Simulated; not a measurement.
# Charge state +1 of Rb_Zn in ZnO (P6_3mc)

One charge state (+1) of a substitutional impurity in ZnO (P6_3mc), run in a cell of 72 host atoms with 1 Zn taken out and 1 Rb put in.

Method: plane-wave PAW DFT, r2SCAN; relaxation and single points of a defect supercell at fixed charge in a uniform background.

### Step 1. The starting structure

The cell holds 72 atoms: 35 Zn, 36 O and 1 Rb. Its edges and angles: a = 9.705 Å, b = 9.705 Å, c = 10.424 Å, α = 90.0°, β = 90.0°, γ = 120.0°. It derives from ZnO (space group P6_3mc). Nearest the centre at fractional (0.444, 0.556, 0.500): Rb38 at 0.00 Å, O11 at 1.97 Å, O43 at 1.97 Å, O35 at 1.97 Å, O40 at 1.98 Å, Zn41 at 3.21 Å, Zn9 at 3.21 Å, Zn13 at 3.21 Å. The cell carries charge +1.

The host's dielectric constants go in as inputs: (5.30, 5.30, 5.34) for the electrons alone, (10.07, 10.07, 10.93) with the ions, from a response run on this crystal (DFPT, PBEsol) at that run's own cell.

The cell's shortest repeat is 9.7 Å.

### Step 2. Relaxing the atoms, r2SCAN

Each atom starts 0.05 Å or so off its site in a random direction: a symmetric start keeps its symmetry, and would miss off-centre moves and Jahn–Teller distortions. Forces are taken at one point at (¼, ¼, ¼). The cell holds 1 electron fewer than the neutral one, with a uniform background that keeps it neutral on the whole.

A first try with fixed occupations did not converge (100 cycles in all, 4 min). This run has a Fermi–Dirac width of 0.01 eV.

The input, qp1.relax_smeared/input.yaml:

```yaml
crystal:
  lattice:
    - [9.70468648, 0.0, 0.0]
    - [-4.85234324, 8.40450503, 0.0]
    - [0.0, 0.0, 10.424417]
  atoms:
    - { symbol: Zn, position: [0.22222222, 0.11111111, 0.25020876] }
    - { symbol: Zn, position: [0.11111111, 0.22222222, 0.00020876] }
    - { symbol: O, position: [0.22222222, 0.11111111, 0.43994624] }
    - { symbol: O, position: [0.11111111, 0.22222222, 0.18994624] }
    - { symbol: Zn, position: [0.22222222, 0.11111111, 0.75020876] }
    - { symbol: Zn, position: [0.11111111, 0.22222222, 0.50020876] }
    - { symbol: O, position: [0.22222222, 0.11111111, 0.93994624] }
    - { symbol: O, position: [0.11111111, 0.22222222, 0.68994624] }
    - { symbol: Zn, position: [0.22222222, 0.44444444, 0.25020876] }
    - { symbol: Zn, position: [0.11111111, 0.55555556, 0.00020876] }
    - { symbol: O, position: [0.22222222, 0.44444444, 0.43994624] }
    - { symbol: O, position: [0.11111111, 0.55555556, 0.18994624] }
    - { symbol: Zn, position: [0.22222222, 0.44444444, 0.75020876] }
    - { symbol: Zn, position: [0.11111111, 0.55555556, 0.50020876] }
    - { symbol: O, position: [0.22222222, 0.44444444, 0.93994624] }
    - { symbol: O, position: [0.11111111, 0.55555556, 0.68994624] }
    - { symbol: Zn, position: [0.22222222, 0.77777778, 0.25020876] }
    - { symbol: Zn, position: [0.11111111, 0.88888889, 0.00020876] }
    - { symbol: O, position: [0.22222222, 0.77777778, 0.43994624] }
    - { symbol: O, position: [0.11111111, 0.88888889, 0.18994624] }
    - { symbol: Zn, position: [0.22222222, 0.77777778, 0.75020876] }
    - { symbol: Zn, position: [0.11111111, 0.88888889, 0.50020876] }
    - { symbol: O, position: [0.22222222, 0.77777778, 0.93994624] }
    - { symbol: O, position: [0.11111111, 0.88888889, 0.68994624] }
    - { symbol: Zn, position: [0.55555556, 0.11111111, 0.25020876] }
    - { symbol: Zn, position: [0.44444444, 0.22222222, 0.00020876] }
    - { symbol: O, position: [0.55555556, 0.11111111, 0.43994624] }
    - { symbol: O, position: [0.44444444, 0.22222222, 0.18994624] }
    - { symbol: Zn, position: [0.55555556, 0.11111111, 0.75020876] }
    - { symbol: Zn, position: [0.44444444, 0.22222222, 0.50020876] }
    - { symbol: O, position: [0.55555556, 0.11111111, 0.93994624] }
    - { symbol: O, position: [0.44444444, 0.22222222, 0.68994624] }
    - { symbol: Zn, position: [0.55555556, 0.44444444, 0.25020876] }
    - { symbol: Zn, position: [0.44444444, 0.55555556, 0.00020876] }
    - { symbol: O, position: [0.55555556, 0.44444444, 0.43994624] }
    - { symbol: O, position: [0.44444444, 0.55555556, 0.18994624] }
    - { symbol: Zn, position: [0.55555556, 0.44444444, 0.75020876] }
    - { symbol: Rb, position: [0.44444444, 0.55555556, 0.50020876] }
    - { symbol: O, position: [0.55555556, 0.44444444, 0.93994624] }
    - { symbol: O, position: [0.44444444, 0.55555556, 0.68994624] }
    - { symbol: Zn, position: [0.55555556, 0.77777778, 0.25020876] }
    - { symbol: Zn, position: [0.44444444, 0.88888889, 0.00020876] }
    - { symbol: O, position: [0.55555556, 0.77777778, 0.43994624] }
    - { symbol: O, position: [0.44444444, 0.88888889, 0.18994624] }
    - { symbol: Zn, position: [0.55555556, 0.77777778, 0.75020876] }
    - { symbol: Zn, position: [0.44444444, 0.88888889, 0.50020876] }
    - { symbol: O, position: [0.55555556, 0.77777778, 0.93994624] }
    - { symbol: O, position: [0.44444444, 0.88888889, 0.68994624] }
    - { symbol: Zn, position: [0.88888889, 0.11111111, 0.25020876] }
    - { symbol: Zn, position: [0.77777778, 0.22222222, 0.00020876] }
    - { symbol: O, position: [0.88888889, 0.11111111, 0.43994624] }
    - { symbol: O, position: [0.77777778, 0.22222222, 0.18994624] }
    - { symbol: Zn, position: [0.88888889, 0.11111111, 0.75020876] }
    - { symbol: Zn, position: [0.77777778, 0.22222222, 0.50020876] }
    - { symbol: O, position: [0.88888889, 0.11111111, 0.93994624] }
    - { symbol: O, position: [0.77777778, 0.22222222, 0.68994624] }
    - { symbol: Zn, position: [0.88888889, 0.44444444, 0.25020876] }
    - { symbol: Zn, position: [0.77777778, 0.55555556, 0.00020876] }
    - { symbol: O, position: [0.88888889, 0.44444444, 0.43994624] }
    - { symbol: O, position: [0.77777778, 0.55555556, 0.18994624] }
    - { symbol: Zn, position: [0.88888889, 0.44444444, 0.75020876] }
    - { symbol: Zn, position: [0.77777778, 0.55555556, 0.50020876] }
    - { symbol: O, position: [0.88888889, 0.44444444, 0.93994624] }
    - { symbol: O, position: [0.77777778, 0.55555556, 0.68994624] }
    - { symbol: Zn, position: [0.88888889, 0.77777778, 0.25020876] }
    - { symbol: Zn, position: [0.77777778, 0.88888889, 0.00020876] }
    - { symbol: O, position: [0.88888889, 0.77777778, 0.43994624] }
    - { symbol: O, position: [0.77777778, 0.88888889, 0.18994624] }
    - { symbol: Zn, position: [0.88888889, 0.77777778, 0.75020876] }
    - { symbol: Zn, position: [0.77777778, 0.88888889, 0.50020876] }
    - { symbol: O, position: [0.88888889, 0.77777778, 0.93994624] }
    - { symbol: O, position: [0.77777778, 0.88888889, 0.68994624] }
  host:
    repeats: [3, 3, 2]
    atoms:
      - { symbol: Zn, position: [0.66666667, 0.33333333, 0.50041752] }
      - { symbol: Zn, position: [0.33333333, 0.66666667, 0.00041752] }
      - { symbol: O, position: [0.66666667, 0.33333333, 0.87989248] }
      - { symbol: O, position: [0.33333333, 0.66666667, 0.37989248] }
total_charge: 1
basis:
  ecutwfc: 500
  xc_grid: 2
hamiltonian:
  xc: r2scan
  pseudopotentials: { kind: paw, paw: { folder: soft_1 } }
kpoints:
  mp_grid: { grid: [1, 1, 1], shift: [0.25, 0.25, 0.25] }
scf:
  occupations: { method: fermi_dirac, width: 0.01 }
  max_iter: 100
output:
  forces: true
  charged_corrections:
    epsilon: [5.3, 5.3, 5.34]
    static_epsilon: [10.07, 10.07, 10.93]
    defect_position: [0.444444, 0.555556, 0.500209]
relax:
  f_tol: 0.02
  max_steps: 80
  random_displacement: { amplitude: 0.05, seed: 2767 }
checkpoint:
  write: "../qp1.relax_smeared.run"
  compress: false
  write_wavefunctions: true
  write_every: 100000
```

The run is started by

```bash
$ dft run input.yaml --threads 4 --pin off --max-ram 15073MiB --backend cpu --events-out ev --progress --plain --runs-dir out
```

Numbers of over 12 decimals in the logs are rounded to 6 here.

Output:

```text
[... repeated set-up lines and file paths are left out, and long positions are rounded to six places ...]
Engine: dft, aarch64-unknown-linux-gnu
Pseudopotentials: kind: paw
Pseudopotential: Zn, paw, valence charge 12, recommended cutoff 500 eV (meta_gga), soft_1/Zn.paw
Pseudopotential: O, paw, valence charge 6, recommended cutoff 500 eV (meta_gga), soft_1/O.paw
Pseudopotential: Rb, paw, valence charge 9, recommended cutoff 500 eV (meta_gga), soft_1/Rb.paw
Functional definition: r2SCAN
  parameter k0 = 0.174
  parameter k1 = 0.065
  parameter a1 = 4.9479
  exchange = r2scan_x(k0 = k0, k1 = k1, a1 = a1)
  correlation = r2scan_c
Crystal: 72 atoms, lattice volume = 850.248 Å³
Basis set: ecut = 500 eV, 21561 PW (Γ), exchange–correlation on 144×144×160 points (8 copies of the dense FFT grid, shifted against one another)
Bands: 394, of which v1, the nominal top of the filled ones, is band 322 counted from 1 (321 counted from 0)
Symmetry: 1 space group operations
k-points: 1
Non-local potential: Zn, projectors of the file, l = 0: 2, l = 1: 2, l = 2: 3, l = 3: 1
Non-local potential: O, projectors of the file, l = 0: 2, l = 1: 2, l = 2: 1
Non-local potential: Rb, projectors of the file, l = 0: 3, l = 1: 2, l = 2: 2
PAW form: soft (Blöchl's): semilocal exchange-correlation on the pseudo side does not see the compensation charge
PAW frozen core: Zn, regenerated for the run's functional (the file was generated under x = pbe(κ = 0.804, μ = 0.219515), c = pbe(β = 0.066725))
PAW frozen core: O, regenerated for the run's functional (the file was generated under x = pbe(κ = 0.804, μ = 0.219515), c = pbe(β = 0.066725))
PAW frozen core: Rb, regenerated for the run's functional (the file was generated under x = pbe(κ = 0.804, μ = 0.219515), c = pbe(β = 0.066725))
PAW one-centre angular grid: Zn, 590 points (default); XC on 160 Gauss nodes
PAW one-centre angular grid: O, 302 points (default); XC on 160 Gauss nodes
PAW one-centre angular grid: Rb, 302 points (default); XC on 160 Gauss nodes
Initial density: superposition of atomic densities (chi_scale 0.1, normalization cell, long waves kept (reshape's long-wave potential 0.09 eV rms))
Initial wavefunctions: pseudopotential atomic-orbital guess
Functional: x = r2scan, c = r2scan; τ floored in thin density (d = 2e-4 eV/Å³)
SCF iter   1: F=—  HF=-140186.972589 eV  |F-HF|=—  |Δ(HF+E_count)|=         —  Δρ=1.30e-1  dr2=9.03e1  dr2_τ=2.17e0  ethr=3.10e-3  ⟨swp⟩=6.0  Hψ=1696  notcnv=0  defer=6
preconditioner: auto → Resta (q_TF=auto, 2.605 Å⁻¹)  ε∞=5.7  [insulator: Δε(μ)=0.041 eV  Ē_g=14.897 eV  σ=0.010 eV  W_gap=0.77  n_scr=242 (ndim 8)  ℏωp=32.3 eV  f_vac=0.000  D(μ)=40.84/eV (n_scr^D=362)  ε∞_Penn≈5.7]
SCF iter   2: F=—  HF=-140166.621407 eV  |F-HF|=—  |Δ(HF+E_count)|=    2.04e1  Δρ=3.97e-2  dr2=1.19e1  dr2_τ=1.01e0  ethr=3.10e-3  ⟨swp⟩=3.0  Hψ=789  notcnv=0  defer=65
SCF iter   3: F=—  HF=-140165.094897 eV  |F-HF|=—  |Δ(HF+E_count)|=    1.53e0  Δρ=3.00e-2  dr2=6.85e0  dr2_τ=4.37e-1  ethr=1.85e-3  ⟨swp⟩=2.0  Hψ=782  notcnv=0  defer=65
SCF iter   4: F=—  HF=-140165.807906 eV  |F-HF|=—  |Δ(HF+E_count)|=   7.13e-1  Δρ=2.77e-2  dr2=6.24e0  dr2_τ=6.23e-1  ethr=1.06e-3  ⟨swp⟩=3.0  Hψ=662  notcnv=0  defer=65
SCF iter   5: F=—  HF=-140165.097725 eV  |F-HF|=—  |Δ(HF+E_count)|=   7.10e-1  Δρ=1.17e-2  dr2=1.02e0  dr2_τ=3.95e-2  ethr=9.69e-4  ⟨swp⟩=3.0  Hψ=783  notcnv=0  defer=65
SCF iter   6: F=—  HF=-140165.406909 eV  |F-HF|=—  |Δ(HF+E_count)|=   3.09e-1  Δρ=2.55e-2  dr2=5.70e0  dr2_τ=3.19e-1  ethr=1.59e-4  ⟨swp⟩=3.0  Hψ=662  notcnv=0  defer=65  recentre
SCF iter   7: F=—  HF=-140165.224379 eV  |F-HF|=—  |Δ(HF+E_count)|=   1.83e-1  Δρ=1.10e-2  dr2=9.85e-1  dr2_τ=4.21e-2  ethr=1.59e-4  ⟨swp⟩=2.0  Hψ=782  notcnv=0  defer=65
SCF iter   8: F=—  HF=-140165.217020 eV  |F-HF|=—  |Δ(HF+E_count)|=   7.36e-3  Δρ=1.05e-2  dr2=8.64e-1  dr2_τ=5.72e-2  ethr=1.53e-4  ⟨swp⟩=2.0  Hψ=656  notcnv=0  defer=65
SCF iter   9: F=—  HF=-140165.173833 eV  |F-HF|=—  |Δ(HF+E_count)|=   4.32e-2  Δρ=4.99e-3  dr2=2.01e-1  dr2_τ=7.96e-3  ethr=1.34e-4  ⟨swp⟩=2.0  Hψ=338  notcnv=0  defer=65
SCF iter  10: F=—  HF=-140165.157406 eV  |F-HF|=—  |Δ(HF+E_count)|=   1.64e-2  Δρ=2.72e-3  dr2=5.11e-2  dr2_τ=2.11e-3  ethr=3.11e-5  ⟨swp⟩=2.0  Hψ=621  notcnv=0  defer=65
SCF iter  11: F=—  HF=-140165.156582 eV  |F-HF|=—  |Δ(HF+E_count)|=   8.24e-4  Δρ=1.68e-3  dr2=1.91e-2  dr2_τ=1.12e-3  ethr=7.94e-6  ⟨swp⟩=2.0  Hψ=658  notcnv=0  defer=65
SCF iter  12: F=—  HF=-140165.155824 eV  |F-HF|=—  |Δ(HF+E_count)|=   7.59e-4  Δρ=7.77e-4  dr2=4.46e-3  dr2_τ=1.23e-4  ethr=2.97e-6  ⟨swp⟩=1.0  Hψ=329  notcnv=0  defer=65
SCF iter  13: F=—  HF=-140165.156497 eV  |F-HF|=—  |Δ(HF+E_count)|=   6.73e-4  Δρ=4.89e-4  dr2=2.24e-3  dr2_τ=9.97e-5  ethr=6.92e-7  ⟨swp⟩=2.0  Hψ=395  notcnv=0  defer=65
SCF iter  14: F=—  HF=-140165.156454 eV  |F-HF|=—  |Δ(HF+E_count)|=   4.31e-5  Δρ=4.61e-4  dr2=1.82e-3  dr2_τ=9.59e-5  ethr=3.48e-7  ⟨swp⟩=2.0  Hψ=331  notcnv=0  defer=65
SCF iter  15: F=—  HF=-140165.156404 eV  |F-HF|=—  |Δ(HF+E_count)|=   5.04e-5  Δρ=8.91e-5  dr2=7.13e-5  dr2_τ=2.59e-5  ethr=2.82e-7  ⟨swp⟩=1.0  Hψ=454  notcnv=0  defer=65
SCF iter  16: F=—  HF=-140165.156402 eV  |F-HF|=—  |Δ(HF+E_count)|=   1.30e-6  Δρ=6.63e-5  dr2=3.71e-5  dr2_τ=1.09e-6  ethr=1.11e-8  ⟨swp⟩=2.0  Hψ=648  notcnv=0  defer=65
SCF iter  17: F=—  HF=-140165.156408 eV  |F-HF|=—  |Δ(HF+E_count)|=   5.58e-6  Δρ=1.38e-4  dr2=1.48e-4  dr2_τ=8.86e-6  ethr=5.77e-9  ⟨swp⟩=2.0  Hψ=651  notcnv=0  defer=65  recentre
SCF iter  18: F=-140165.156395 eV  HF=-140165.156401 eV  |F-HF|=6.62e-6  |Δ(HF+E_count)|=   6.44e-6  Δρ=3.36e-5  dr2=8.85e-6  dr2_τ=2.12e-7  ethr=1.55e-9  ⟨swp⟩=2.0  Hψ=1371  notcnv=0
SCF 1 converged in 18 iterations: F = -140165.156395 eV  dr2 = 8.85e-6
  greatest PAW one-centre occupation: 0.987 electrons in one spin orbital (limit 2), on the Zn atom at site 13 (counted from 0), in its partial waves of l = 2
relax step   1: F+E_penalty+E_count = -140165.15639472 eV  Δ(F+E_penalty+E_count) = +0.000e0 eV  max|allowed force component| = 7.731e0 eV/Å  Δτ_max = 0.0000 Å  (18 SCF iters, dr2 threshold 1.00e-5 eV, accepted)
[... the SCF cycles and remarks between the steps are left out from here to the last step ...]
relax step   2: F+E_penalty+E_count = -140169.85924673 eV  Δ(F+E_penalty+E_count) = -4.703e0 eV  max|allowed force component| = 4.125e0 eV/Å  Δτ_max = 0.1948 Å  (12 SCF iters, dr2 threshold 1.00e-4 eV, accepted)
relax step   3: F+E_penalty+E_count = -140172.26472746 eV  Δ(F+E_penalty+E_count) = -2.405e0 eV  max|allowed force component| = 2.027e0 eV/Å  Δτ_max = 0.1949 Å  (12 SCF iters, dr2 threshold 1.00e-4 eV, accepted)
[...]
SCF iter   1: F=—  HF=-140173.529977 eV  |F-HF|=—  |Δ(HF+E_count)|=         —  Δρ=2.56e-3  dr2=5.22e-2  dr2_τ=1.36e-1  ethr=5.97e-5  ⟨swp⟩=5.0  Hψ=1104  notcnv=0  defer=65
SCF iter   2: F=—  HF=-140173.554174 eV  |F-HF|=—  |Δ(HF+E_count)|=   2.42e-2  Δρ=8.76e-4  dr2=8.24e-3  dr2_τ=5.70e-4  ethr=8.10e-6  ⟨swp⟩=3.0  Hψ=789  notcnv=0  defer=65
SCF iter   3: F=—  HF=-140173.552054 eV  |F-HF|=—  |Δ(HF+E_count)|=   2.12e-3  Δρ=3.82e-4  dr2=1.97e-3  dr2_τ=5.37e-5  ethr=1.28e-6  ⟨swp⟩=2.0  Hψ=658  notcnv=0  defer=65
SCF iter   4: F=—  HF=-140173.551957 eV  |F-HF|=—  |Δ(HF+E_count)|=   9.72e-5  Δρ=2.78e-4  dr2=8.25e-4  dr2_τ=1.27e-5  ethr=3.05e-7  ⟨swp⟩=2.0  Hψ=649  notcnv=0  defer=65
SCF iter   5: F=—  HF=-140173.551875 eV  |F-HF|=—  |Δ(HF+E_count)|=   8.19e-5  Δρ=1.91e-4  dr2=4.56e-4  dr2_τ=5.38e-6  ethr=1.28e-7  ⟨swp⟩=3.0  Hψ=654  notcnv=0  defer=65
SCF iter   6: F=—  HF=-140173.551823 eV  |F-HF|=—  |Δ(HF+E_count)|=   5.17e-5  Δρ=1.18e-4  dr2=1.42e-4  dr2_τ=1.92e-6  ethr=7.08e-8  ⟨swp⟩=3.0  Hψ=617  notcnv=0  defer=65
SCF iter   7: F=—  HF=-140173.551806 eV  |F-HF|=—  |Δ(HF+E_count)|=   1.69e-5  Δρ=5.62e-5  dr2=3.53e-5  dr2_τ=5.36e-7  ethr=2.20e-8  ⟨swp⟩=2.0  Hψ=615  notcnv=0  defer=65
SCF iter   8: F=—  HF=-140173.552498 eV  |F-HF|=—  |Δ(HF+E_count)|=   6.92e-4  Δρ=3.57e-5  dr2=1.35e-5  dr2_τ=1.96e-7  ethr=5.48e-9  ⟨swp⟩=3.0  Hψ=617  notcnv=0  defer=65
SCF iter   9: F=—  HF=-140173.552496 eV  |F-HF|=—  |Δ(HF+E_count)|=   1.64e-6  Δρ=2.23e-5  dr2=5.00e-6  dr2_τ=8.24e-8  ethr=2.09e-9  ⟨swp⟩=3.0  Hψ=617  notcnv=0  defer=65
SCF iter  10: F=—  HF=-140173.552496 eV  |F-HF|=—  |Δ(HF+E_count)|=   6.70e-7  Δρ=1.33e-5  dr2=1.95e-6  dr2_τ=2.89e-8  ethr=7.77e-10  ⟨swp⟩=2.0  Hψ=614  notcnv=0  defer=65
SCF iter  11: F=—  HF=-140173.552496 eV  |F-HF|=—  |Δ(HF+E_count)|=   1.40e-7  Δρ=9.29e-6  dr2=1.03e-6  dr2_τ=1.26e-8  ethr=3.03e-10  ⟨swp⟩=3.0  Hψ=617  notcnv=0  defer=65
SCF iter  12: F=—  HF=-140173.552496 eV  |F-HF|=—  |Δ(HF+E_count)|=   8.59e-8  Δρ=6.54e-6  dr2=4.41e-7  dr2_τ=7.99e-9  ethr=1.60e-10  ⟨swp⟩=3.0  Hψ=616  notcnv=0  defer=65
SCF iter  13: F=—  HF=-140173.552495 eV  |F-HF|=—  |Δ(HF+E_count)|=   6.11e-8  Δρ=3.15e-6  dr2=1.08e-7  dr2_τ=2.09e-9  ethr=6.85e-11  ⟨swp⟩=3.0  Hψ=617  notcnv=0  defer=65
SCF iter  14: F=-140173.552495 eV  HF=-140173.552495 eV  |F-HF|=3.44e-8  |Δ(HF+E_count)|=   7.80e-9  Δρ=1.88e-6  dr2=3.88e-8  dr2_τ=5.95e-10  ethr=1.55e-11  ⟨swp⟩=3.0  Hψ=1009  notcnv=0
SCF 8 converged in 14 iterations: F = -140173.552495 eV  dr2 = 3.88e-8
relax step   8: F+E_penalty+E_count = -140173.55249541 eV  Δ(F+E_penalty+E_count) = -5.293e-3 eV  max|allowed force component| = 1.152e-2 eV/Å  Δτ_max = 0.0201 Å  (14 SCF iters, accepted)
NSCF: frozen V_eff on 1 k-points
the band table was solved once a step of the walk had ended and its energy, with any forces and stress, was formed, with the checks that follow a solve (1432 applications of the Hamiltonian). They found nothing against the state; [...]
iter 1 solved again at ethr=6.10e-12 eV; its pass at ethr=3.10e-3 eV (dr2=3.93e-8 eV) is discarded
SCF iter   1: F=—  HF=-140173.552495 eV  |F-HF|=—  |Δ(HF+E_count)|=         —  Δρ=1.88e-6  dr2=3.88e-8  dr2_τ=5.96e-10  ethr=6.10e-12  ⟨swp⟩=2.0  Hψ=1408  notcnv=0
SCF iter   2: F=-140173.552495 eV  HF=-140173.552495 eV  |F-HF|=2.16e-8  |Δ(HF+E_count)|=   1.19e-9  Δρ=1.51e-6  dr2=2.21e-8  dr2_τ=4.15e-10  ethr=6.03e-12  ⟨swp⟩=3.0  Hψ=1006  notcnv=0
SCF 9 converged in 2 iterations: F = -140173.552495 eV  dr2 = 2.21e-8
NSCF: frozen V_eff on 1 k-points
the band table was solved once a step of the walk had ended and its energy, with any forces and stress, was formed, with the checks that follow a solve (1115 applications of the Hamiltonian). They found nothing against the state; [...]
SCF converged after 2 iterations
Free energy (F): -140173.552495 eV
Harris-Foulkes:  -140173.552495 eV  (|F-HF|=2.16e-8)
Internal energy: -140173.539729 eV  (E = F + TS)
E sigma→0 (E₀):  -140173.546112 eV
Entropy (-TS):   -0.012766 eV (-0.177 meV/atom)
Fermi energy:    6.830236 eV
--- Per-component energies (eV) ---
  E_band       = 834.051887
  E_kinetic    = 11374.043525
  E_local      = -79253.390108  (includes V_loc(G=0)·N_el)
  E_nonlocal   = 31144.517715
  E_hartree    = 29924.621082
  E_xc         = -5091.755374
  E_vxc        = -5574.689046  (∫ρ·V_xc dr)
  E_paw        = -75706.551404  (= ΣΔE_a)
  E_vpaw       = -17033.699177  (= ΣTr[D̂ρ^β])
  E_aug_tail   = 0.011551  (compensation charges beyond the density's cutoff)
  E_vtau       = 328.006623  (kinetic-family band-sum trace: ∫τ·v_τ [+ j·A + Jᵃ·Aᵃ] dr)
  E_ewald      = -52557.348316
  E_core_change = -7.688399  (= ΣΔE_core)
  E_smearing   = -0.012766  (= −TS)
  E_closure    = -0.000000  (closes the sum)
  E_deformation_potential = 14.420444  (in the stress; not in F)
  Σ components = -140173.552495   (vs F -140173.552495, Δ=0.00e0)
--- Forces (eV/Å), atoms counted from 1 ---
  atom   1  Zn    -0.00079424    -0.00408137    -0.00425006
  atom   2  Zn     0.00110407    -0.00348251     0.00058140
  [... 6 atoms left out ...]
  atom   9  Zn    -0.00091076    -0.00139288     0.00109692
  [... 1 atom left out ...]
  atom  11  O     -0.00293254     0.00190772     0.00671010
  [... 1 atom left out ...]
  atom  13  Zn     0.00177068     0.00070587    -0.00082876
  [... 19 atoms left out ...]
  atom  33  Zn     0.00132082    -0.00087598    -0.00661220
  [... 1 atom left out ...]
  atom  35  O     -0.01150592     0.00647632     0.00524949
  [... 2 atoms left out ...]
  atom  38  Rb     0.00290457     0.00134518    -0.01012973
  [... 1 atom left out ...]
  atom  40  O     -0.00252502     0.00170080     0.00102590
  atom  41  Zn    -0.00204719     0.00432025     0.00124837
  [... 1 atom left out ...]
  atom  43  O      0.00149541     0.00530187     0.01077362
  [... 1 atom left out ...]
  atom  45  Zn     0.00108407    -0.00929555     0.00280243
  [... 27 atoms left out ...]
  max |Σ_I F_I| component: 7.13e-3 eV/Å
--- Charged-cell corrections in eV (Makov–Payne, q = +1.000 e, ε = [10.070, 10.070, 10.930]) ---
  F (periodic)     = -140173.552495  (uncorrected; the corrections below are reported, never added to it)
  E_corr1          = +0.209311  (monopole, q²α_M/2ε̄L, of the cell on which ε is isotropic)
  F Makov-Payne    = -140173.343184  (F + E_corr1; no measured alignment; for a localised charge, not one spread in a band: unchecked)
  no potential alignment in this run, which stands beside a crystal: run the host's input off dft write-host-input, and read the two finished runs by dft place-levels (neither reads a slab, a wire or a sheet, whose cell leaves a vacuum)
--- Band table (eV) ---
  k-point 0: bands = ["-18.3499", "-12.0609", "-11.9672", "-11.9020", [... 386 left out ...] "17.6825", "17.7712", "17.8828", "17.9255"]
--- Relaxed structure (8 steps of the walk, 7 accepted, 0 SCFs on fresh bases) ---
  F+E_penalty+E_count = -140173.55249541 eV   max|allowed force component| = 1.152e-2 eV/Å
  atoms:
    - { symbol: Zn, position: [0.221141, 0.110080, 0.250408] }
    - { symbol: Zn, position: [0.107027, 0.215547, 6.894263160701065e-6] }
    [... 6 atoms left out ...]
    - { symbol: Zn, position: [0.219101, 0.442831, 0.238003] }
    [... 1 atom left out ...]
    - { symbol: O, position: [0.173077, 0.420792, 0.418712] }
    [... 1 atom left out ...]
    - { symbol: Zn, position: [0.214194, 0.440113, 0.763457] }
    [... 19 atoms left out ...]
    - { symbol: Zn, position: [0.557037, 0.441697, 0.238571] }
    [... 1 atom left out ...]
    - { symbol: O, position: [0.580243, 0.417464, 0.418889] }
    [... 2 atoms left out ...]
    - { symbol: Rb, position: [0.444677, 0.553772, 0.516834] }
    [... 1 atom left out ...]
    - { symbol: O, position: [0.444820, 0.555516, 0.762165] }
    - { symbol: Zn, position: [0.556226, 0.780077, 0.238259] }
    [... 1 atom left out ...]
    - { symbol: O, position: [0.578672, 0.826276, 0.418928] }
    [... 1 atom left out ...]
    - { symbol: Zn, position: [0.559394, 0.785681, 0.763528] }
    [... 27 atoms left out ...]
```

It took 6.9 min on 4 threads of Arm Neoverse V1, shared host; peak memory 2.9 GiB.

(Continued in part 2 of 2.)

[Logs are printed without paths, hosts, clocks, repeated set-up lines and the standing remarks that a program may print on its own settings, such as how far it seeks lower states.]

[Hosts, paths, dates, database ids (printed as entryN), source tags and the programs' standing remarks are cut or masked in the printed files.]

[A defect's name tells the site on which it was built; relaxed atoms can leave that site.]

[For some hosts the program warned that the k-mesh of the response run may be too coarse for force constants and the static dielectric constant; such warnings are not shown here.]
